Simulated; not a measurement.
**ZrO2 (P2_1/c): band gap by G0W0 on HSE06**

How far does one-shot GW move the HSE06 gap of ZrO2 (P2_1/c)?

Main program and level: unnamed code; HSE06, then G0W0 on it, plane waves, PAW.

**The experiments to reproduce.**

- Gap 4.85 eV: direct optical gap from Tauc plot, main transition; UV-vis diffuse reflectance, Tauc plot; powder (white zirconia pyrolysed in air at 1400 C, pure monoclinic) (“Dominating role of crystal structure over defect chemistry in black and white zirconia on visible light photocatalytic activity”, 2018, pmc:5882956).

- Gap 4.61 eV: direct optical gap from Tauc plot, main transition; UV-vis diffuse reflectance, Tauc plot; powder (white zirconia pyrolysed in air at 900 C, about 1% tetragonal, some free carbon) (“Dominating role of crystal structure over defect chemistry in black and white zirconia on visible light photocatalytic activity”, 2018, pmc:5882956).

In doubt: masses and optical values from hybrid runs of this build are listed as unsure (step 3), which bears on the screening that GW takes from such a start.

## 1. Starting point

The structure is monoclinic, space group P2_1/c (No. 14). The conventional cell has a = 5.149 Å, b = 5.202 Å, c = 5.323 Å, α = 90.00°, β = 99.16°, γ = 90.00°. Zr has 7 O at 2.05 to 2.27 Å nearest. O has 4 Zr at 2.15 to 2.27 Å nearest. Nearest to O lie 3 Zr at 2.05 to 2.16 Å. Farther neighbours and most contacts between anions are not listed.

The cell and positions come from the Crystallography Open Database and are kept as given unless a step says otherwise. The default PAW set here is soft_2. Its files were made with PBE.

## 2. The starting point: HSE06

HSE06 mixes in a quarter of exact exchange at short range.

This step: DFT, HSE06, plane waves, PAW.

input.yaml

```yaml
crystal:
  lattice:
    - [5.1487, 0.0, 0.0]
    - [0.0, 5.2023, 0.0]
    - [-0.8477618041, 0.0, 5.2551587544]
  atoms:
    - { symbol: Zr, position: [0.2762, 0.0397, 0.209] }
    - { symbol: Zr, position: [0.7238, 0.5397, 0.291] }
    - { symbol: Zr, position: [0.7238, 0.9603, 0.791] }
    - { symbol: Zr, position: [0.2762, 0.4603, 0.709] }
    - { symbol: O, position: [0.449, 0.7559, 0.4792] }
    - { symbol: O, position: [0.551, 0.2559, 0.0208] }
    - { symbol: O, position: [0.551, 0.2441, 0.5208] }
    - { symbol: O, position: [0.449, 0.7441, 0.9792] }
    - { symbol: O, position: [0.0694, 0.3315, 0.3463] }
    - { symbol: O, position: [0.9306, 0.8315, 0.1537] }
    - { symbol: O, position: [0.9306, 0.6685, 0.6537] }
    - { symbol: O, position: [0.0694, 0.1685, 0.8463] }
kpoints:
  mp_grid: { grid: [4, 4, 4] }
  band_path:
    path:
      - [0.0, 0.0, 0.0]
      - [0.0, 0.5, 0.0]
      - [0.0, 0.5, 0.5]
      - [0.0, 0.0, 0.5]
      - [-0.5, 0.0, 0.5]
      - [-0.5, 0.5, 0.5]
      - [-0.5, 0.5, 0.0]
      - [-0.5, 0.0, 0.0]
    npoints: 1
hamiltonian:
  xc: hse06
scf:
  occupations: { method: fixed }
  n_extra_bands: 8
output:
  eigenvalues: true
```

Launch:

```sh
$ dft run input.yaml --threads 32 --pin off --max-ram 129024MiB --backend cuda --events-out ev --progress --plain --runs-dir out --devices 1 --max-vram 157GiB  # rebuilt from the run's record
```

Numbers of over 12 decimals in the logs are rounded to 6 here.

What it wrote:

```text
scf.n_extra_bands = 8 over 48 filled bands (N_el = 96.0): the run solves 56 bands
GPUs: using 1 of 1 available (devices: 1).
Engine: dft, aarch64-unknown-linux-gnu
Pseudopotentials: kind: paw
Pseudopotential: Zr, paw, valence charge 12, recommended cutoff 420 eV (normal), Zr.paw
Pseudopotential: O, paw, valence charge 6, recommended cutoff 420 eV (normal), O.paw
Functional definition: HSE06
  parameter a = 0.25
  parameter omega = 0.11/bohr
  exchange = pbe_x - a*pbe_x_sr(omega) + a*exact_x_sr(omega)
  correlation = pbe_c
davidson cushion auto → on  (no smearing: the cushion is to keep the highest requested band from converging to the state above it; pin scf.eigensolver.cushion to override)
[...]
Crystal: 12 atoms, lattice volume = 140.760 Å³
Basis set: ecut = 420 eV, 2755 PW (Γ)
Bands: 56, of which v1, the nominal top of the filled ones, is band 48 counted from 1 (47 counted from 0)
Symmetry: 4 space group operations
Space group: P21/c (ITA 14), of the structure as read, at distance tolerance 5.2e-5 Å
k-points: 30 of 64
Non-local potential: Zr, projectors of the file, l = 0: 3, l = 1: 2, l = 2: 2, l = 3: 2
Non-local potential: O, projectors of the file, l = 0: 2, l = 1: 2, l = 2: 1
PAW form: soft (Blöchl's): semilocal exchange-correlation on the pseudo side does not see the compensation charge
PAW frozen core: Zr, regenerated for the run's functional, and the local potential with it (the file was generated under x = pbe(κ = 0.804, μ = 0.219515), c = pbe(β = 0.066725))
PAW frozen core: O, regenerated for the run's functional, and the local potential with it (the file was generated under x = pbe(κ = 0.804, μ = 0.219515), c = pbe(β = 0.066725))
PAW one-centre angular grid: Zr, 590 points (default); XC on 64 Gauss nodes
PAW one-centre angular grid: O, 110 points (default); XC on 96 Gauss nodes
Initial density: superposition of atomic densities (neutral atoms: chi_scale 0, normalization atom), corrected by the library's trained network
Initial wavefunctions: pseudopotential atomic-orbital guess
[...]
Functional: x = pbe(κ = 0.804, μ = 0.219515), c = pbe(β = 0.066725), warm-up for x = pbe(κ = 0.804, μ = 0.219515) + 0.25 (exact − pbe) at short range (hse, ω = 0.207870 Å⁻¹), c = pbe(β = 0.066725); HSE06 as pw.x's `hse` composes it (authors' and Libxc's form: `xc: wpbeh`)
SCF iter   1: F=—  HF=-21296.070523 eV  |F-HF|=—  |Δ(HF+E_count)|=         —  Δρ=3.64e-3  dr2=6.27e-3  ethr=1.77e-3  ⟨swp⟩=5.5  Hψ=7829  notcnv=0
preconditioner: auto → none  [insulator: Δε(μ)=3.690 eV  Ē_g=16.223 eV  n_scr=34 (ndim 8)  ℏωp=29.4 eV  f_vac=0.028]
SCF iter   2: F=—  HF=-21296.078467 eV  |F-HF|=—  |Δ(HF+E_count)|=   7.94e-3  Δρ=2.43e-3  dr2=4.92e-3  ethr=6.53e-6  ⟨swp⟩=5.0  Hψ=6618  notcnv=0
SCF iter   3: F=-21296.077813 eV  HF=-21296.078289 eV  |F-HF|=4.76e-4  |Δ(HF+E_count)|=   1.78e-4  Δρ=1.28e-3  dr2=1.25e-3  ethr=5.12e-6  ⟨swp⟩=3.2  Hψ=4695  notcnv=0
SCF 1 stopped early in 3 iterations: F = -21296.077813 eV  dr2 = 1.25e-3
  greatest PAW one-centre occupation: 0.995 electrons in one spin orbital (limit 2), on the Zr atom at site 3 (counted from 0), in its partial waves of l = 0
[...]
Exchange kernel: α = 0.2500, screened, ω = 0.2079 Å⁻¹, Wigner–Seitz truncation, v(0) = 1045.9460 eV·Å³, q-mesh 4×4×4, nearest image of the exchange supercell L = 20.59 Å, pair-density grid 30×30×30, without the augmentation charges, whose exchange is taken in its separable form by FFT convolution over the k-point mesh (sized by the pseudopotential files, 36×36×36 at the most), smooth part of the exact exchange by density-matrix convolution in up to 5.50 GiB of GPU memory as planned if the GPU has room (build and FFT work areas not counted)
Frozen-core exchange: fock
SCF iter   1: F=—  HF=-21304.810281 eV  |F-HF|=—  |Δ(HF+E_count)|=         —  Δρ=1.36e-2  dr2=4.16e-1  ethr=1.30e-5  ⟨swp⟩=5.8  Hψ=7657  notcnv=0
preconditioner: auto → none  [insulator: Δε(μ)=5.565 eV  Ē_g=18.813 eV  n_scr=34 (ndim 8)  ℏωp=29.4 eV  f_vac=0.027]
SCF iter   2: F=—  HF=-21304.694516 eV  |F-HF|=—  |Δ(HF+E_count)|=   1.16e-1  Δρ=1.06e-2  dr2=8.54e-2  ethr=1.30e-5  ⟨swp⟩=4.9  Hψ=6954  notcnv=0
[...]
SCF iter   7: F=-21304.729470 eV  HF=-21304.729490 eV  |F-HF|=1.93e-5  |Δ(HF+E_count)|=   1.03e-3  Δρ=1.19e-4  dr2=3.38e-5  ethr=1.35e-7  ⟨swp⟩=4.1  Hψ=6101  notcnv=0
SCF 2 stopped early in 7 iterations: F = -21304.729470 eV  dr2 = 3.38e-5
  greatest PAW one-centre occupation: 0.993 electrons in one spin orbital (limit 2), on the Zr atom at site 3 (counted from 0), in its partial waves of l = 0
hybrid outer 1: dexx = +7.140e-2 eV, tail = 1.64e-4 eV
[...]
Exchange kernel: α = 0.2500, screened, ω = 0.2079 Å⁻¹, Wigner–Seitz truncation, v(0) = 1045.9460 eV·Å³, q-mesh 4×4×4, nearest image of the exchange supercell L = 20.59 Å, pair-density grid 30×30×30, without the augmentation charges, whose exchange is taken in its separable form by FFT convolution over the k-point mesh (sized by the pseudopotential files, 36×36×36 at the most), smooth part of the exact exchange by density-matrix convolution in up to 5.50 GiB of GPU memory as planned if the GPU has room (build and FFT work areas not counted)
Frozen-core exchange: fock
SCF iter   1: F=—  HF=-21304.729298 eV  |F-HF|=—  |Δ(HF+E_count)|=         —  Δρ=2.50e-4  dr2=8.53e-5  ethr=8.54e-7  ⟨swp⟩=2.9  Hψ=3798  notcnv=0
[...]
iter 2 solved again at ethr=9.64e-10 eV; its pass at ethr=8.67e-8 eV (dr2=9.25e-7 eV) is discarded
SCF iter   2: F=—  HF=-21304.729273 eV  |F-HF|=—  |Δ(HF+E_count)|=   2.57e-5  Δρ=3.53e-5  dr2=1.57e-6  ethr=9.64e-10  ⟨swp⟩=3.8  Hψ=9526  notcnv=0
SCF iter   3: F=—  HF=-21304.729277 eV  |F-HF|=—  |Δ(HF+E_count)|=   4.73e-6  Δρ=2.82e-5  dr2=1.00e-6  ethr=9.06e-10  ⟨swp⟩=5.3  Hψ=5022  notcnv=0  defer=8
SCF iter   4: F=-21304.729277 eV  HF=-21304.729277 eV  |F-HF|=2.01e-8  |Δ(HF+E_count)|=   2.81e-7  Δρ=6.78e-6  dr2=3.96e-8  ethr=9.06e-10  ⟨swp⟩=3.0  Hψ=4731  notcnv=0
SCF 3 converged in 4 iterations: F = -21304.729277 eV  dr2 = 3.96e-8
[...]
hybrid outer 2: dexx = +5.832e-6 eV, tail = 1.05e-7 eV, Δε = 4.53e-3 eV (about 1.41e-4 eV left of the loop's levels)
[...]
NSCF: frozen V_eff on 8 k-points
hybrid SCF converged: 2 outer / 11 inner (+3 warm-up), last move |dexx| = 5.83e-6 eV, tail = 1.05e-7 eV
Stability not checked: this state was not tested for a lower state beside it, because the functional holds exact exchange (a hybrid, or Hartree-Fock), whose exchange loop this test does not read (fock_operator; see scf.lower_state_search)
Free energy (F): -21304.729278 eV
Frozen-core exchange: fock
Harris-Foulkes:  -21304.729278 eV  (|F-HF|=2.01e-8)
Internal energy: -21304.729278 eV  (E = F + TS)
E sigma→0 (E₀):  -21304.729278 eV
Fermi energy:    9.501678 eV
--- Per-component energies (eV) ---
  E_band       = -553.374812
  E_kinetic    = 2756.167530
  E_local      = -5064.364577  (includes V_loc(G=0)·N_el)
  E_nonlocal   = 670.672145
  E_hartree    = 1700.830100
  E_xc         = -1000.146764
  E_vxc        = -1217.274901  (∫ρ·V_xc dr)
  E_exx        = -283.481412  (= α·E_x^exact, valence–valence)
  E_paw        = -13047.446110  (= ΣΔE_a)
  E_vpaw       = -533.293681  (= ΣTr[D̂ρ^β])
  E_aug_tail   = 0.019778  (compensation charges beyond the density's cutoff)
  E_ewald      = -7035.190292
  E_core_change = -1.789676  (= ΣΔE_core)
  E_smearing   = -0.000000  (= −TS)
  E_closure    = 0.000000  (closes the sum)
  Σ components = -21304.729278   (vs F -21304.729278, Δ=0.00e0)
--- Band table (eV; the first three rows and the last of 30) ---
  k-point 0: bands = [... 44 lower, 8.8728, 8.9527, 9.2521, 9.5017, 15.1129, 15.5282, 15.7774, 16.1176, ... 4 higher]
  k-point 1: bands = [... 44 lower, 8.7984, 8.8771, 9.0746, 9.2540, 15.1856, 15.5330, 15.5505, 16.0249, ... 4 higher]
  k-point 2: bands = [... 44 lower, 8.6499, 8.6499, 8.9999, 8.9999, 15.3529, 15.3529, 15.7015, 15.7015, ... 4 higher]
  k-point 29: bands = [... 44 lower, 8.4203, 8.4203, 8.7434, 8.7434, 15.1787, 15.1787, 15.7489, 15.7489, ... 4 higher]
```

Elapsed: 9.4 s, on 1 × NVIDIA GB200 with 32 threads of Arm Neoverse V2, shared host; peak memory 1.8 GiB; 94 s of CPU time.

This step gave:

```yaml
gap: 5.218 eV
valence_top_at: Γ
conduction_bottom_at: Y_2
least_direct_gap: 5.294 eV
exact_exchange_fraction: 0.25
```

Over mesh and listed points the gap is 5.218 eV, from k = Γ to k = (-0.500, 0.000, 0.000). The least direct gap found is 5.294 eV, at k = (-0.500, 0.000, 0.000).

## 3. The quasiparticle correction

G0W0 replaces the xc potential by a self-energy built once from the orbitals of the start. Levels are corrected in the window of bands that the input names, at points of the mesh.

This step: G0W0 on HSE06, plane waves, PAW.

input.yaml: that of step 2 with these lines changed.

```diff
@@ -20,19 +20,12 @@
   mp_grid: { grid: [4, 4, 4] }
-  band_path:
-    path:
-      - [0.0, 0.0, 0.0]
-      - [0.0, 0.5, 0.0]
-      - [0.0, 0.5, 0.5]
-      - [0.0, 0.0, 0.5]
-      - [-0.5, 0.0, 0.5]
-      - [-0.5, 0.5, 0.5]
-      - [-0.5, 0.5, 0.0]
-      - [-0.5, 0.0, 0.0]
-    npoints: 1
 hamiltonian:
   xc: hse06
+  pseudopotentials: { kind: paw, source: dft }
 scf:
   occupations: { method: fixed }
-  n_extra_bands: 8
-output:
-  eigenvalues: true
+gw:
+  n_empty_bands: 972
+  ecut_chi: 210.0
+  qp_bands: [v4, c4]
+  qp_kpoints: band_edges
+  screening: { model: contour_deformation }
```

What it wrote:

```text
GPUs: using 1 of 1 available (devices: 1).
[...]
Crystal: 12 atoms, lattice volume = 140.760 Å³
Basis set: ecut = 930 eV, 9099 PW (Γ)
Bands: 60, of which v1, the nominal top of the filled ones, is band 48 counted from 1 (47 counted from 0)
Symmetry: 4 space group operations
[...]
k-points: 30 of 64
[...]
SCF iter   1: F=—  HF=-21299.371189 eV  |F-HF|=—  |Δ(HF+E_count)|=         —  Δρ=5.75e-2  dr2=4.65e0  ethr=1.00e-1  ⟨swp⟩=3.3  Hψ=5335  notcnv=0
[...]
SCF iter   2: F=—  HF=-21298.765750 eV  |F-HF|=—  |Δ(HF+E_count)|=   6.05e-1  Δρ=4.10e-2  dr2=1.29e0  ethr=4.85e-3  ⟨swp⟩=3.8  Hψ=5232  notcnv=0
[...]
SCF iter   6: F=-21298.660463 eV  HF=-21298.660482 eV  |F-HF|=1.95e-5  |Δ(HF+E_count)|=   3.99e-3  Δρ=5.25e-4  dr2=1.89e-4  ethr=2.62e-5  ⟨swp⟩=3.0  Hψ=4395  notcnv=0
SCF 1 stopped early in 6 iterations: F = -21298.660463 eV  dr2 = 1.89e-4
[...]
Frozen-core exchange: fock
SCF iter   1: F=—  HF=-21307.319179 eV  |F-HF|=—  |Δ(HF+E_count)|=         —  Δρ=1.39e-2  dr2=4.24e-1  ethr=1.96e-6  ⟨swp⟩=7.3  Hψ=10850  notcnv=0
[...]
SCF iter   2: F=—  HF=-21307.180548 eV  |F-HF|=—  |Δ(HF+E_count)|=   1.39e-1  Δρ=3.46e-3  dr2=1.80e-2  ethr=1.96e-6  ⟨swp⟩=6.0  Hψ=8066  notcnv=0
[...]
hybrid outer 1: dexx = +6.410e-2 eV, tail = 3.38e-5 eV
[...]
SCF 3 converged in 5 iterations: F = -21307.233938 eV  dr2 = 2.45e-8
[...]
21    52     15.8168   -11.3769    -5.0534   -16.9195  0.8204    16.3077    16.3059  root
    22    45      8.4935   -26.0226     3.8914   -21.9193  0.7884     8.2812     8.2816  root
    22    46      8.5317   -25.8757     3.8645   -21.8262  0.7861     8.3464     8.3467  root
    22    47      8.7995   -25.8722     3.8862   -21.8092  0.7839     8.6224     8.6227  root
    22    48      9.3099   -25.8573     3.9112   -21.7864  0.7816     9.1500     9.1503  root
    22    49     14.6820   -10.5449    -4.8033   -15.7878  0.8310    15.1230    15.1217  root
    22    50     15.2510   -10.6545    -5.0288   -16.1404  0.8267    15.7096    15.7080  root
    22    51     15.7188   -11.0077    -5.0524   -16.5360  0.8246    16.1964    16.1946  root
    22    52     15.9064   -10.9823    -5.2254   -16.6928  0.8218    16.3935    16.3916  root
    23    45      8.3944   -25.6646     3.8839   -21.5719  0.7868     8.1852     8.1856  root
    23    46      8.3944   -25.6646     3.8839   -21.5719  0.7868     8.1852     8.1856  root
    23    47      8.8942   -25.6497     3.9072   -21.5596  0.7822     8.7109     8.7113  root
    23    48      8.8942   -25.6497     3.9072   -21.5596  0.7822     8.7109     8.7113  root
    23    49     14.8458   -10.4782    -4.8993   -15.8206  0.8300    15.2902    15.2889  root
    23    50     14.8458   -10.4782    -4.8993   -15.8206  0.8300    15.2902    15.2889  root
    23    51     15.9509   -11.3910    -5.0475   -16.9367  0.8220    16.4511    16.4492  root
    23    52     15.9509   -11.3910    -5.0475   -16.9367  0.8220    16.4511    16.4492  root
    24    45      8.4940   -25.7031     3.8906   -21.6190  0.7843     8.3001     8.3005  root
    24    46      8.6903   -25.9778     3.8360   -21.9644  0.7870     8.5127     8.5130  root
    24    47      8.7709   -25.7042     3.8489   -21.6642  0.7846     8.5795     8.5798  root
    24    48      9.0507   -25.4009     3.9106   -21.3128  0.7800     8.8730     8.8733  root
    24    49     14.9206   -10.8914    -4.7482   -16.0889  0.8283    15.3713    15.3699  root
    24    50     15.1779   -10.6478    -4.9320   -16.0348  0.8292    15.6344    15.6329  root
    24    51     15.7304   -10.8988    -5.1134   -16.4829  0.8241    16.2029    16.2011  root
    24    52     15.9672   -11.1782    -5.1783   -16.8385  0.8195    16.4512    16.4493  root
    25    45      8.3115   -25.4256     3.9155   -21.2907  0.7836     8.0917     8.0921  root
    25    46      8.5550   -26.0181     3.8871   -21.9302  0.7874     8.3539     8.3543  root
    25    47      8.7327   -25.9524     3.8671   -21.9078  0.7851     8.5548     8.5551  root
    25    48      9.0586   -25.5974     3.8612   -21.5640  0.7823     8.8862     8.8865  root
    25    49     14.8416   -10.7063    -4.7665   -15.9155  0.8294    15.2857    15.2843  root
    25    50     15.3686   -10.6054    -5.0504   -16.1084  0.8260    15.8227    15.8211  root
    25    51     15.4067   -10.6389    -4.9590   -16.0501  0.8284    15.8605    15.8590  root
    25    52     16.0254   -11.5033    -5.1212   -17.1275  0.8202    16.5304    16.5284  root
    26    45      8.5440   -26.1696     3.8819   -22.0888  0.7885     8.3446     8.3450  root
    26    46      8.5440   -26.1696     3.8819   -22.0888  0.7885     8.3446     8.3450  root
    26    47      8.7403   -25.5029     3.8823   -21.4356  0.7821     8.5549     8.5552  root
    26    48      8.7403   -25.5029     3.8823   -21.4356  0.7821     8.5549     8.5552  root
    26    49     14.9158   -10.3882    -4.8960   -15.7198  0.8301    15.3528    15.3514  root
    26    50     14.9158   -10.3882    -4.8960   -15.7198  0.8301    15.3528    15.3514  root
    26    51     15.8383   -10.8240    -5.0303   -16.3166  0.8252    16.3023    16.3007  root
[...]
27    49     15.2690   -11.2621    -4.7176   -16.4446  0.8252    15.7355    15.7340  root
    27    50     15.2690   -11.2621    -4.7176   -16.4446  0.8252    15.7355    15.7340  root
    27    51     15.6777   -10.6675    -5.1905   -16.3220  0.8253    16.1433    16.1417  root
    27    52     15.6777   -10.6675    -5.1905   -16.3220  0.8253    16.1433    16.1417  root
    29    45      8.3320   -25.7481     3.8184   -21.7238  0.7875     8.1257     8.1261  root
    29    46      8.3320   -25.7481     3.8184   -21.7238  0.7875     8.1257     8.1261  root
    29    47      8.6549   -25.8715     3.8644   -21.8161  0.7859     8.4636     8.4639  root
    29    48      8.6549   -25.8715     3.8644   -21.8161  0.7859     8.4636     8.4639  root
    29    49     15.0909   -10.4812    -4.8617   -15.7727  0.8286    15.5221    15.5208  root
    29    50     15.0909   -10.4812    -4.8617   -15.7727  0.8286    15.5221    15.5208  root
    29    51     15.6609   -10.4485    -5.0860   -15.9835  0.8273    16.1114    16.1098  root
    29    52     15.6609   -10.4485    -5.0860   -15.9835  0.8273    16.1114    16.1098  root
```

Wall time 6.4 min (1 × NVIDIA GB200 with 32 threads); peak memory 11 GiB.

This step gave:

```yaml
bands_summed: 1020
rpa_eps_infinity_on_this_mesh_eigenvalues: 3.799, 4.058, 4.088
plane_waves_in_the_screening_matrix: 973
q_points_in_the_mesh: 64
g0w0_gap_over_the_corrected_points: 5.808 eV
k_of_the_valence_top: 0, 0, 0
k_of_the_conduction_bottom: -0.5, 0, 0
starting_gap_on_the_mesh: 5.219 eV
z_at_the_valence_top: 0.7804
z_at_the_conduction_bottom: 0.8318
least_direct_g0w0_gap_over_the_corrected_points: 5.887 eV
```

Over 24 of 30 irreducible mesh points the G0W0 gap is 5.808 eV, from k = Γ to k = (-0.500, 0.000, 0.000). The HSE06 gap of this run on the mesh is 5.219 eV. The two states that bound the G0W0 gap lie that far apart at the start, so the correction of the gap is 5.808 − 5.219 = +0.589 eV. The start of this run differs from the step before in files (soft_2 PAW and hard PAW) and plane-wave cutoff (420 eV and 930 eV).

Labels follow the order of the start: v1 is the top filled band, c1 the lowest empty one; levels that stay degenerate share a row, the window can cut a multiplet, doubted levels are not marked in this list, bands outside the window were not corrected, and the list may be a part of the corrected levels. Levels before and after the correction, in eV, zero at the valence-band top of each column:

```
       conduction bottom  valence top
HSE06               5.22         0.00
 G0W0               5.81         0.00
```

|  | level | occupation | energy (eV) |
| --- | --- | --- | --- |
| HSE06 | Γ v3 | 2 | -0.548 |
| HSE06 | Γ v2 | 2 | -0.249 |
| HSE06 | Γ v1 | 2 | 0.000 |
| HSE06 | Γ c1 | 0 | 5.612 |
| HSE06 | Γ c2 | 0 | 6.027 |
| HSE06 | Γ c3 | 0 | 6.277 |
| HSE06 | (-0.5 0 0) v3 | 2 | -0.587 |
| HSE06 | (-0.5 0 0) v2 | 2 | -0.451 |
| HSE06 | (-0.5 0 0) v1 | 2 | -0.075 |
| HSE06 | (-0.5 0 0) c1 | 0 | 5.219 |
| HSE06 | (-0.5 0 0) c2 | 0 | 6.172 |
| HSE06 | (-0.5 0 0) c3 | 0 | 6.202 |
| G0W0 | Γ v3 | 2 | -0.565 |
| G0W0 | Γ v2 | 2 | -0.253 |
| G0W0 | Γ v1 | 2 | 0.000 |
| G0W0 | Γ c1 | 0 | 6.159 |
| G0W0 | Γ c2 | 0 | 6.662 |
| G0W0 | Γ c3 | 0 | 6.885 |
| G0W0 | (-0.5 0 0) v3 | 2 | -0.620 |
| G0W0 | (-0.5 0 0) v2 | 2 | -0.465 |
| G0W0 | (-0.5 0 0) v1 | 2 | -0.080 |
| G0W0 | (-0.5 0 0) c1 | 0 | 5.808 |
| G0W0 | (-0.5 0 0) c2 | 0 | 6.798 |
| G0W0 | (-0.5 0 0) c3 | 0 | 6.831 |

The parts of the quasiparticle energy for the two states that bound the G0W0 gap, in eV on the run's own scale (QP = start + Σx + Σc − Vxc, with Σc at the quasiparticle energy):

| edge | k | band | start | Σx | Σc | Vxc | Z | QP |
| --- | --- | --- | --- | --- | --- | --- | --- | --- |
| valence top | Γ | 48 | 9.412 | −25.814 | 3.927 | −21.733 | 0.780 | 9.258 |
| conduction bottom | (-0.500, 0.000, 0.000) | 49 | 14.631 | −10.469 | −4.802 | −15.707 | 0.832 | 15.066 |

For a hybrid start, Vxc holds its share of exact exchange.

[end of part 1 of 2]

[Paths, hosts, dates, memory and timing lines, banners, echoed tables and standing remarks are left out of the program output.]

[Logs are printed without paths, hosts, clocks, repeated set-up lines and the standing remarks that a program may print on its own settings, such as how far it seeks lower states.]

[Runs of the session that timed out or met a known fault of the program may be left out.]

[Cells called generated may have been cut or substituted from an entry of the Crystallography Open Database or the Materials Project.]

[Hosts, paths, dates, database ids (printed as entryN), source tags and the programs' standing remarks are cut or masked in the printed files.]

[Where an RPA ε∞ is given, it is that of the G0W0 mesh and is not shown converged in it. Names of k-points follow the symmetry that the program found, which can be lower than the space group named. Band edges on a path are those of the sampled points; other points can move an edge, and change direct to indirect where valleys lie close.]

[Hybrid gaps are those of their k-mesh and are not shown converged in it.]
